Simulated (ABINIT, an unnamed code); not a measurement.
NaMgF3 (Pm-3m), treated twice.

```xyz
5
Lattice="3.9508 0.0000 0.0000 0.0000 3.9508 0.0000 0.0000 0.0000 3.9508" Properties=species:S:1:pos:R:3 pbc="T T T"
Na    0.0000    0.0000    0.0000
Mg    1.9754    1.9754    1.9754
F     1.9754    1.9754    0.0000
F     1.9754    0.0000    1.9754
F     0.0000    1.9754    1.9754
```

The cell and positions are those that the Materials Project relaxed with its own functionals (PBE, PBE+U or r2SCAN), kept fixed.

The first (ABINIT, G0W0 on LDA, norm-conserving files, 2×2×2 mesh, 60 bands, screening to 114.3 eV, Godby-Needs plasmon pole) moved the gap on the mesh from 5.65 eV to 10.12 eV.

**Question.** What gap does the second give (ABINIT, G0W0 on LDA, norm-conserving files, 2×2×2 mesh, 60 bands, screening to 114.3 eV, Engel-Farid plasmon pole)?

10.12 eV, that is −0.001 eV from the first. These two treatments agree here; that need not hold for other pole counts or grids.

In the G0W0 run levels were corrected at 2 k points alone, so a gap called «on the mesh» is the least over those, and an edge elsewhere would be missed.

The 2×2×2 mesh is coarse for this cell, which bears on the long-range parts of exchange and screening.

Measured cost of this study's runs, whether or not they are used above (ABINIT, LDA, NaMgF3, 5 atoms, cutoff 38 Ha), all on 1 thread of Intel Xeon Platinum 8375C at 2.90GHz (Ice Lake), shared host:

| run | k-mesh | bands | screening cutoff | frequencies | runs | wall time |
| --- | --- | --- | --- | --- | --- | --- |
| SCF | 6×6×6 | – | – | – | 1 | 71 s |
| states at fixed density | 2×2×2 | 132 | – | – | 1 | 60 s |
| screening | 2×2×2 | 60 | 4.2 Ha | plasmon pole | 1 | 12 s |
| G0W0 self-energy | 2×2×2 | 60 | 4.2 Ha | plasmon pole | 2 | 5.7 to 7.6 s each |

Each time is that of one step. Some steps read the files of earlier runs, which need not all be listed here.

[Paths, hosts, dates, memory and timing lines, banners, echoed tables and standing remarks are left out of the program output.]

[Logs are printed without paths, hosts, clocks, repeated set-up lines and the standing remarks that a program may print on its own settings, such as how far it seeks lower states.]

[Runs of the session that timed out or met a known fault of the program may be left out.]

[Hosts, paths, dates, database ids (printed as entryN), source tags and the programs' standing remarks are cut or masked in the printed files.]

[G0W0 gaps are taken among the corrected bands and points alone; a level outside them can change the order at an edge.]

[Where the unnamed code stands beside ABINIT at settings called matched, ABINIT's density can come from a denser mesh and the files from another edition; pairs whose starting gaps differed by over 0.03 eV were left out, so agreement reads better than it is.]
